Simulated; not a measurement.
## Ga_i (6-fold void) in Ga2O3 (R-3c), charge +2

Wanted: the geometry of Ga_i (6-fold void) at charge +2 in Ga2O3 (R-3c), and the states that it brings. We take a cell of 80 host atoms with 1 Ga put in.

Main program and level: unnamed code; plane-wave PAW DFT, PBEsol; relaxation and single points of a defect supercell at fixed charge in a uniform background.

### Step 1. Set-up

The cell holds 81 atoms: 33 Ga and 48 O. Cell: a = 10.665 Å, b = 10.665 Å, c = 10.665 Å, α = 55.9°, β = 55.9°, γ = 55.9°. It derives from Ga2O3 (space group R-3c). Nearest the centre at fractional (0.011, 0.009, 0.480): Ga81 at 0.00 Å, Ga61 at 1.95 Å, Ga13 at 1.95 Å, O49 at 1.95 Å, O6 at 1.95 Å, O55 at 2.08 Å, O28 at 2.08 Å, O80 at 2.21 Å. The cell carries charge +2.

Coordinates:

```xyz
81
Lattice="5.0010 2.8873 8.9658 -5.0010 2.8873 8.9658 0.0000 -5.7747 8.9658" Properties=species:S:1:pos:R:3 pbc="T T T"
Ga    0.0000    0.0000   11.5084
Ga    0.0000    0.0000    8.6647
Ga    0.0000    0.0000    1.9403
Ga    0.0000    0.0000    4.7840
O     0.7571    1.5760    5.6036
O     0.9863   -1.4437    5.6036
O    -1.7434   -0.1323    5.6036
O    -0.7571   -1.5760    7.8451
O     1.7434    0.1323    7.8451
O    -0.9863    1.4437    7.8451
Ga    0.0000   -2.8873   15.9913
Ga    0.0000   -2.8873   13.1476
Ga    0.0000   -2.8873    6.4232
Ga    0.0000   -2.8873    9.2670
O     0.7571   -1.3114   10.0866
O     0.9863   -4.3310   10.0866
O    -1.7434   -3.0197   10.0866
O    -0.7571   -4.4633   12.3280
O     1.7434   -2.7550   12.3280
O    -0.9863   -1.4437   12.3280
Ga   -2.5005    1.4437   15.9913
Ga   -2.5005    1.4437   13.1476
Ga   -2.5005    1.4437    6.4232
Ga   -2.5005    1.4437    9.2670
O    -1.7434    3.0197   10.0866
O    -1.5142    0.0000   10.0866
O    -4.2439    1.3114   10.0866
O    -3.2576   -0.1323   12.3280
O    -0.7571    1.5760   12.3280
O    -3.4868    2.8873   12.3280
Ga   -2.5005   -1.4437   20.4742
Ga   -2.5005   -1.4437   17.6305
Ga   -2.5005   -1.4437   10.9061
Ga   -2.5005   -1.4437   13.7499
O    -1.7434    0.1323   14.5695
O    -1.5142   -2.8873   14.5695
O    -4.2439   -1.5760   14.5695
O    -3.2576   -3.0197   16.8109
O    -0.7571   -1.3114   16.8109
O    -3.4868    0.0000   16.8109
Ga    2.5005    1.4437   15.9913
Ga    2.5005    1.4437   13.1476
Ga    2.5005    1.4437    6.4232
Ga    2.5005    1.4437    9.2670
O     3.2576    3.0197   10.0866
O     3.4868    0.0000   10.0866
O     0.7571    1.3114   10.0866
O     1.7434   -0.1323   12.3280
O     4.2439    1.5760   12.3280
O     1.5142    2.8873   12.3280
Ga    2.5005   -1.4437   20.4742
Ga    2.5005   -1.4437   17.6305
Ga    2.5005   -1.4437   10.9061
Ga    2.5005   -1.4437   13.7499
O     3.2576    0.1323   14.5695
O     3.4868   -2.8873   14.5695
O     0.7571   -1.5760   14.5695
O     1.7434   -3.0197   16.8109
O     4.2439   -1.3114   16.8109
O     1.5142    0.0000   16.8109
Ga    0.0000    2.8873   20.4742
Ga    0.0000    2.8873   17.6305
Ga    0.0000    2.8873   10.9061
Ga    0.0000    2.8873   13.7499
O     0.7571    4.4633   14.5695
O     0.9863    1.4437   14.5695
O    -1.7434    2.7550   14.5695
O    -0.7571    1.3114   16.8109
O     1.7434    3.0197   16.8109
O    -0.9863    4.3310   16.8109
Ga    0.0000    0.0000   24.9572
Ga    0.0000    0.0000   22.1134
Ga    0.0000    0.0000   15.3891
Ga    0.0000    0.0000   18.2328
O     0.7571    1.5760   19.0524
O     0.9863   -1.4437   19.0524
O    -1.7434   -0.1323   19.0524
O    -0.7571   -1.5760   21.2938
O     1.7434    0.1323   21.2938
O    -0.9863    1.4437   21.2938
Ga    0.0132   -2.7118    4.4829
```

The host's dielectric constants go in as inputs: (4.48, 4.48, 4.34) for the electrons alone, (13.08, 13.08, 18.82) with the ions, from a response run on this crystal (DFPT, PBEsol) at that run's own cell.

The cell's shortest repeat is 10.0 Å.

The total moment is held at 1 μB.

### Step 2. Relaxing the atoms, PBEsol

Each atom starts 0.05 Å or so off its site in a random direction. Forces are taken at one point at (¼, ¼, ¼). The cell holds 2 electrons fewer than the neutral one, with a uniform background that keeps it neutral on the whole. The electron count is odd, so at least one spin is unpaired; this run locks the moment at 1 μB.

Input file qp2_M1.relax/input.yaml:

```yaml
crystal:
  lattice:
    - [2.50051634, 1.4436738, 4.48291352]
    - [-2.50051634, 1.4436738, 4.48291352]
    - [0.0, -2.88734754, 4.48291354]
  atoms:
    - { symbol: Ga, position: [0.85572467, 0.85572467, 0.85572467] }
    - { symbol: Ga, position: [0.64427533, 0.64427533, 0.64427533] }
    - { symbol: Ga, position: [0.14427533, 0.14427533, 0.14427533] }
    - { symbol: Ga, position: [0.35572467, 0.35572467, 0.35572467] }
    - { symbol: O, position: [0.75, 0.4472156, 0.0527844] }
    - { symbol: O, position: [0.4472156, 0.0527844, 0.75] }
    - { symbol: O, position: [0.0527844, 0.75, 0.4472156] }
    - { symbol: O, position: [0.25, 0.5527844, 0.9472156] }
    - { symbol: O, position: [0.9472156, 0.25, 0.5527844] }
    - { symbol: O, position: [0.5527844, 0.9472156, 0.25] }
  supercell: [2, 2, 2]
  defects:
    - { interstitial: { symbol: Ga, position: [0.011448, 0.008816, 0.479736] } }
total_charge: 2
basis:
  ecutwfc: 420
  xc_grid: 2
hamiltonian:
  xc: pbesol
  pseudopotentials: { kind: paw, paw: { folder: soft_1 }, xc_functional: pbe }
kpoints:
  mp_grid: { grid: [1, 1, 1], shift: [0.25, 0.25, 0.25] }
magnetization:
  spin_polarized: true
  initial_magnetization: 1
  spin_locking: { lock_magnetization: hard }
scf:
  occupations: { method: fixed }
  max_iter: 80
output:
  forces: true
  charged_corrections:
    epsilon: [4.48, 4.48, 4.34]
    static_epsilon: [13.08, 13.08, 18.82]
relax:
  f_tol: 0.02
  max_steps: 80
  random_displacement: { amplitude: 0.05, seed: 8528 }
checkpoint:
  write: "../qp2_M1.relax.run"
  compress: false
  write_wavefunctions: true
  write_every: 100000
```

Command:

```sh
> dft run input.yaml --threads 4 --pin off --max-ram 15073MiB --backend cpu --events-out ev --progress --plain --runs-dir out
```

Numbers of over 12 decimals in the logs are rounded to 6 here.

What it wrote:

```text
[... repeated set-up lines and file paths are left out, and long positions are rounded to six places ...]
Engine: dft, aarch64-unknown-linux-gnu
Pseudopotentials: kind: paw
Pseudopotential: Ga, paw, valence charge 13, recommended cutoff 420 eV (normal), soft_1/Ga.paw
Pseudopotential: O, paw, valence charge 6, recommended cutoff 420 eV (normal), soft_1/O.paw
Functional definition: PBEsol
  exchange = pbesol_x
  correlation = pbesol_c
Crystal: 81 atoms, lattice volume = 776.784 Å³
Basis set: ecut = 420 eV, 15215 PW (Γ), exchange–correlation on 144×144×144 points (8 copies of the dense FFT grid, shifted against one another)
Bands: 439, of which v1, the nominal top of the filled ones, is band 358 counted from 1 (357 counted from 0)
Symmetry: 1 space group operations
k-points: 1
Non-local potential: Ga, projectors of the file, l = 0: 2, l = 1: 2, l = 2: 3, l = 3: 1
Non-local potential: O, projectors of the file, l = 0: 2, l = 1: 2, l = 2: 1
PAW form: soft (Blöchl's): semilocal exchange-correlation on the pseudo side does not see the compensation charge
PAW frozen core: Ga, regenerated for the run's functional, and the local potential with it (the file was generated under x = pbe(κ = 0.804, μ = 0.219515), c = pbe(β = 0.066725))
PAW frozen core: O, regenerated for the run's functional, and the local potential with it (the file was generated under x = pbe(κ = 0.804, μ = 0.219515), c = pbe(β = 0.066725))
PAW one-centre angular grid: Ga, 590 points (default); XC on 64 Gauss nodes
PAW one-centre angular grid: O, 110 points (default); XC on 64 Gauss nodes
Initial density: superposition of atomic densities (chi_scale 0.1, normalization cell, long waves kept (reshape's long-wave potential 0.40 eV rms))
Starting moments: Σ|m| = 1 μB on 81 of 81 sites
Initial wavefunctions: pseudopotential atomic-orbital guess
Functional: x = pbesol(κ = 0.804, μ = 0.123457), c = pbesol(β = 0.046)
SCF iter   1: F=—  HF=-150511.406135 eV  |F-HF|=—  |Δ(HF+E_count)|=         —  Δρ=6.61e-2 (↑6.37e-2 ↓6.61e-2)  dr2=5.78e1  dr2_m=1.40e-1  M=1.000 μB ∫|m|=1.066 μB  β_m=0.30  ethr=3.10e-3  ⟨swp⟩=5.0  Hψ=2402  notcnv=0  defer=156
preconditioner: auto → Resta (q_TF=auto, 2.691 Å⁻¹)  ε∞=4.4  [insulator: Δε(μ)=1.427 eV  Ē_g=19.223 eV  n_scr=276 (ndim 8)  ℏωp=35.6 eV  f_vac=0.000  ε∞_Penn≈4.4]
spin=Collinear: Resta preconditioning applied to the charge; magnetization (m = ρ↑ − ρ↓) channel mixes plain (no charge-response kernel on spin).
SCF iter   2: F=—  HF=-150499.891817 eV  |F-HF|=—  |Δ(HF+E_count)|=    1.15e1  Δρ=4.42e-2 (↑4.25e-2 ↓4.42e-2)  dr2=2.66e1  dr2_m=6.84e-2  M=1.000 μB ∫|m|=1.084 μB  β_m=0.60  ethr=3.10e-3  ⟨swp⟩=2.5  Hψ=1526  notcnv=0  defer=158
SCF iter   3: F=—  HF=-150489.383740 eV  |F-HF|=—  |Δ(HF+E_count)|=    1.05e1  Δρ=8.06e-3 (↑7.77e-3 ↓8.06e-3)  dr2=1.37e0  dr2_m=7.05e-4  M=1.000 μB ∫|m|=1.104 μB  β_m=0.57  ethr=3.10e-3  ⟨swp⟩=2.0  Hψ=1022  notcnv=0  defer=158
SCF iter   4: F=—  HF=-150488.964709 eV  |F-HF|=—  |Δ(HF+E_count)|=   4.19e-1  Δρ=2.51e-3 (↑2.51e-3 ↓2.51e-3)  dr2=1.68e-1  dr2_m=3.42e-4  M=1.000 μB ∫|m|=1.118 μB  β_m=0.77  ethr=1.91e-4  ⟨swp⟩=3.0  Hψ=1608  notcnv=0  defer=159
SCF iter   5: F=—  HF=-150489.106198 eV  |F-HF|=—  |Δ(HF+E_count)|=   1.41e-1  Δρ=1.59e-3 (↑1.59e-3 ↓1.58e-3)  dr2=5.50e-2  dr2_m=2.73e-5  M=1.000 μB ∫|m|=1.119 μB  β_m=0.79  ethr=2.35e-5  ⟨swp⟩=2.5  Hψ=1442  notcnv=0  defer=159
SCF iter   6: F=—  HF=-150489.109506 eV  |F-HF|=—  |Δ(HF+E_count)|=   3.31e-3  Δρ=3.71e-4 (↑3.71e-4 ↓3.47e-4)  dr2=3.55e-3  dr2_m=1.25e-5  M=1.000 μB ∫|m|=1.120 μB  β_m=0.81  ethr=7.69e-6  ⟨swp⟩=2.5  Hψ=1438  notcnv=0  defer=159
SCF iter   7: F=—  HF=-150489.110050 eV  |F-HF|=—  |Δ(HF+E_count)|=   5.44e-4  Δρ=2.54e-4 (↑2.54e-4 ↓2.35e-4)  dr2=1.58e-3  dr2_m=5.62e-6  M=1.000 μB ∫|m|=1.121 μB  β_m=0.73  ethr=4.97e-7  ⟨swp⟩=2.0  Hψ=1597  notcnv=0  defer=159
SCF iter   8: F=—  HF=-150489.110050 eV  |F-HF|=—  |Δ(HF+E_count)|=   6.61e-9  Δρ=5.82e-5 (↑5.82e-5 ↓5.65e-5)  dr2=1.01e-4  dr2_m=4.09e-7  M=1.000 μB ∫|m|=1.121 μB  β_m=0.84  ethr=2.21e-7  ⟨swp⟩=2.0  Hψ=1443  notcnv=0  defer=159
SCF iter   9: F=—  HF=-150489.110114 eV  |F-HF|=—  |Δ(HF+E_count)|=   6.41e-5  Δρ=3.27e-5 (↑3.27e-5 ↓3.08e-5)  dr2=2.50e-5  dr2_m=4.93e-8  M=1.000 μB ∫|m|=1.121 μB  β_m=0.74  ethr=1.42e-8  ⟨swp⟩=2.0  Hψ=1439  notcnv=0  defer=159
SCF iter  10: F=-150489.110111 eV  HF=-150489.110113 eV  |F-HF|=2.03e-6  |Δ(HF+E_count)|=   9.03e-7  Δρ=1.37e-5 (↑1.37e-5 ↓1.33e-5)  dr2=4.58e-6  dr2_m=9.64e-9  M=1.000 μB ∫|m|=1.121 μB  ethr=1.40e-9  ⟨swp⟩=4.0  Hψ=2366  notcnv=0
SCF 1 converged in 10 iterations: F = -150489.110111 eV  dr2 = 4.58e-6
  greatest PAW one-centre occupation: 0.998 electrons in one spin orbital (limit 2), on the Ga atom at site 80 (counted from 0), in its partial waves of l = 2
relax step   1: F+E_penalty+E_count = -150489.11011105 eV  Δ(F+E_penalty+E_count) = +0.000e0 eV  max|allowed force component| = 1.485e1 eV/Å  Δτ_max = 0.0000 Å  (10 SCF iters, dr2 threshold 1.00e-5 eV, accepted)
[... the SCF cycles and remarks between the steps are left out from here to the last step ...]
relax step   2: F+E_penalty+E_count = -150494.26465919 eV  Δ(F+E_penalty+E_count) = -5.155e0 eV  max|allowed force component| = 6.665e0 eV/Å  Δτ_max = 0.1980 Å  (7 SCF iters, dr2 threshold 1.00e-4 eV, accepted)
relax step   3: F+E_penalty+E_count = -150497.07374973 eV  Δ(F+E_penalty+E_count) = -2.809e0 eV  max|allowed force component| = 2.411e0 eV/Å  Δτ_max = 0.2000 Å  (6 SCF iters, dr2 threshold 1.00e-4 eV, accepted)
relax step   4: F+E_penalty+E_count = -150497.53732040 eV  Δ(F+E_penalty+E_count) = -4.636e-1 eV  max|allowed force component| = 2.181e-1 eV/Å  Δτ_max = 0.1327 Å  (7 SCF iters, dr2 threshold 1.00e-4 eV, accepted)
relax step   5: F+E_penalty+E_count = -150497.54822990 eV  Δ(F+E_penalty+E_count) = -1.091e-2 eV  max|allowed force component| = 1.136e-2 eV/Å  Δτ_max = 0.0170 Å  (6 SCF iters, dr2 threshold 2.97e-6 eV, accepted)
iter 1 solved again at ethr=6.94e-11 eV; its pass at ethr=3.10e-3 eV (dr2=4.97e-7 eV) is discarded
SCF iter   1: F=—  HF=-150497.548230 eV  |F-HF|=—  |Δ(HF+E_count)|=         —  Δρ=3.86e-6 (↑3.69e-6 ↓3.86e-6)  dr2=4.96e-7  dr2_m=5.36e-10  M=1.000 μB ∫|m|=1.141 μB  β_m=0.30  ethr=6.94e-11  ⟨swp⟩=1.0  Hψ=2212  notcnv=0  defer=150
SCF iter   2: F=—  HF=-150497.548230 eV  |F-HF|=—  |Δ(HF+E_count)|=   4.21e-8  Δρ=3.01e-6 (↑2.87e-6 ↓3.01e-6)  dr2=2.98e-7  dr2_m=3.31e-10  M=1.000 μB ∫|m|=1.141 μB  β_m=0.65  ethr=6.94e-11  ⟨swp⟩=1.0  Hψ=728  notcnv=0  defer=150
SCF iter   3: F=-150497.548230 eV  HF=-150497.548230 eV  |F-HF|=1.97e-8  |Δ(HF+E_count)|=   7.52e-8  Δρ=1.04e-6 (↑1.04e-6 ↓1.04e-6)  dr2=3.18e-8  dr2_m=5.94e-12  M=1.000 μB ∫|m|=1.141 μB  ethr=1.40e-11  ⟨swp⟩=2.0  Hψ=2376  notcnv=0
SCF 6 converged in 3 iterations: F = -150497.548230 eV  dr2 = 3.18e-8
relax step   6: F+E_penalty+E_count = -150497.54823003 eV  Δ(F+E_penalty+E_count) = -1.279e-7 eV  max|allowed force component| = 1.135e-2 eV/Å  Δτ_max = 0.0000 Å  (3 SCF iters, accepted)
NSCF: frozen V_eff on 1 k-points
the band table was solved once a step of the walk had ended and its energy, with any forces and stress, was formed, with the checks that follow a solve (3269 applications of the Hamiltonian). They found nothing against the state; [...]
SCF converged after 3 iterations
Magnetization: 1.0000 μB (358.0000 up, 357.0000 down)
Absolute magnetization: 1.0241 μB (∫|ρ↑−ρ↓|, with the PAW one-centre terms)
Spin contamination: 0.0001 ħ² per cell (⟨S²⟩ above its minimum at these occupations)
Per-site moments (μB) at R_I (Å): [(0.0046191, 0.787633), (0.00453233, 0.793584), (0.0054025, 0.788595), [... 78 left out ...]
Free energy (F): -150497.548230 eV
Harris-Foulkes:  -150497.548230 eV  (|F-HF|=1.97e-8)
Internal energy: -150497.548230 eV  (E = F + TS)
E sigma→0 (E₀):  -150497.548230 eV
Fermi energy:    12.253740 (↑ 12.253740, ↓ 9.108861) eV
--- Per-component energies (eV) ---
  E_band       = 106.480765
  E_kinetic    = 11811.538750
  E_local      = -51929.044748  (includes V_loc(G=0)·N_el)
  E_nonlocal   = -309.461197
  E_hartree    = 31382.204176
  E_xc         = -5422.291680
  E_vxc        = -6160.091265  (∫ρ·V_xc dr)
  E_paw        = -72276.095368  (= ΣΔE_a)
  E_vpaw       = -16070.897126  (= ΣTr[D̂ρ^β])
  E_aug_tail   = 0.030876  (compensation charges beyond the density's cutoff)
  E_ewald      = -63784.601170
  E_core_change = 30.172131  (= ΣΔE_core)
  E_smearing   = -0.000000  (= −TS)
  E_closure    = 0.000000  (closes the sum)
  E_deformation_potential = 37.851404  (in the stress; not in F)
  Σ components = -150497.548230   (vs F -150497.548230, Δ=0.00e0)
--- Forces (eV/Å), atoms counted from 1 ---
  atom   1  Ga     0.00193091     0.00183035     0.00314640
  atom   2  Ga    -0.00173224     0.00495038    -0.00219011
  [... 1 atom left out ...]
  atom   4  Ga    -0.00386959     0.00413114    -0.00335889
  [... 1 atom left out ...]
  atom   6  O     -0.00474978    -0.00523653    -0.00882621
  [... 6 atoms left out ...]
  atom  13  Ga     0.00013595    -0.00071054     0.00412529
  [... 14 atoms left out ...]
  atom  28  O     -0.00364824    -0.00052997     0.00821552
  [... 8 atoms left out ...]
  atom  37  O     -0.00429911     0.00408154    -0.00768756
  [... 11 atoms left out ...]
  atom  49  O      0.00200809    -0.00344425     0.00662149
  [... 5 atoms left out ...]
  atom  55  O      0.00563673     0.00054976    -0.01042718
  [... 5 atoms left out ...]
  atom  61  Ga    -0.00258594    -0.00364064    -0.00391177
  [... 18 atoms left out ...]
  atom  80  O      0.00277409     0.00785999     0.00844557
  atom  81  Ga     0.00239550     0.00133390     0.00011906
  max |Σ_I F_I| component: 2.23e-5 eV/Å
--- Charged-cell corrections in eV (Makov–Payne, q = +2.000 e, ε = [13.080, 13.080, 18.820]) ---
  F (periodic)     = -150497.548230  (uncorrected; the corrections below are reported, never added to it)
  E_corr1          = +0.612198  (monopole, q²α_M/2ε̄L, of the cell on which ε is isotropic)
  F Makov-Payne    = -150496.936032  (F + E_corr1; no measured alignment; for a localised charge, not one spread in a band: unchecked)
  no potential alignment in this run, which stands beside a crystal: run the host's input off dft write-host-input, and read the two finished runs by dft place-levels (neither reads a slab, a wire or a sheet, whose cell leaves a vacuum)
--- Band table (eV) ---
  k-point 0 ↑: bands = ["-9.7722", "-9.2996", "-9.0635", "-8.8730", [... 431 left out ...] "20.9472", "21.0126", "21.0129", "21.1496"]
  k-point 0 ↓: bands = ["-9.7555", "-9.2833", "-9.0481", "-8.8583", [... 431 left out ...] "20.9792", "21.0423", "21.0427", "21.1794"]
--- Relaxed structure (6 steps of the walk, 6 accepted, 0 SCFs on fresh bases) ---
  F+E_penalty+E_count = -150497.54823003 eV   max|allowed force component| = 1.135e-2 eV/Å
  atoms:
    - { symbol: Ga, position: [0.428607, 0.428508, 0.428101] }
    - { symbol: Ga, position: [0.323745, 0.324413, 0.320796] }
    [... 1 atom left out ...]
    - { symbol: Ga, position: [0.183119, 0.183616, 0.170652] }
    [... 1 atom left out ...]
    - { symbol: O, position: [0.204891, 0.037619, 0.383359] }
    [... 6 atoms left out ...]
    - { symbol: Ga, position: [0.089278, 0.090475, 0.590413] }
    [... 14 atoms left out ...]
    - { symbol: O, position: [0.115962, 0.794537, 0.462795] }
    [... 8 atoms left out ...]
    - { symbol: O, position: [0.036502, 0.883326, 0.705998] }
    [... 11 atoms left out ...]
    - { symbol: O, position: [0.961778, 0.117163, 0.294487] }
    [... 5 atoms left out ...]
    - { symbol: O, position: [0.882228, 0.206037, 0.537659] }
    [... 5 atoms left out ...]
    - { symbol: Ga, position: [0.909087, 0.910098, 0.409861] }
    [... 18 atoms left out ...]
    - { symbol: O, position: [0.793304, 0.962878, 0.617148] }
    - { symbol: Ga, position: [-0.000950, 0.000260, 0.500305] }
```

It took 4.4 min on 4 threads of Arm Neoverse V1, shared host; peak memory 4 GiB.

Step by step:

```
step  energy less that of the first step (eV)  largest force component (eV/Å)
   1                                   0.0000                         14.8452
   2                                  -5.1545                          6.6649
   3                                  -7.9636                          2.4109
   4                                  -8.4272                          0.2181
   5                                  -8.4381                          0.0114
   6                                  -8.4381                          0.0114
```

The atoms that moved most (Å, from the sites as typed, ahead of the random displacement, the mean shift of all atoms taken out):

| atom | dx | dy | dz | length |
| --- | --- | --- | --- | --- |
| Ga13 | 0.000 | 0.002 | 0.486 | 0.486 |
| Ga61 | 0.001 | 0.004 | -0.485 | 0.485 |
| Ga14 | 0.000 | 0.003 | 0.262 | 0.262 |
| Ga62 | 0.000 | 0.002 | -0.262 | 0.262 |
| Ga81 | -0.013 | -0.174 | 0.000 | 0.175 |
| O37 | 0.015 | 0.160 | 0.011 | 0.161 |
| O28 | -0.130 | 0.094 | -0.012 | 0.161 |
| O80 | 0.144 | 0.068 | -0.011 | 0.160 |

The largest force component ends at 0.0114 eV/Å, within the tolerance of 0.02 eV/Å. The energy fell by 8.44 eV, counted from the randomly displaced start.

Neighbours of Ga81 at the end:

```
atom  distance (Å)
 O37         1.971
 O80         1.971
 O49         1.971
 O55         1.972
 O28         1.972
  O6         1.972
Ga13         2.426
Ga61         2.426
```

[end of part 1 of 2]

[Logs are printed without paths, hosts, clocks, repeated set-up lines and the standing remarks that a program may print on its own settings, such as how far it seeks lower states.]

[Hosts, paths, dates, database ids (printed as entryN), source tags and the programs' standing remarks are cut or masked in the printed files.]

[A defect's name tells the site on which it was built; relaxed atoms can leave that site.]

[For some hosts the program warned that the k-mesh of the response run may be too coarse for force constants and the static dielectric constant; such warnings are not shown here.]
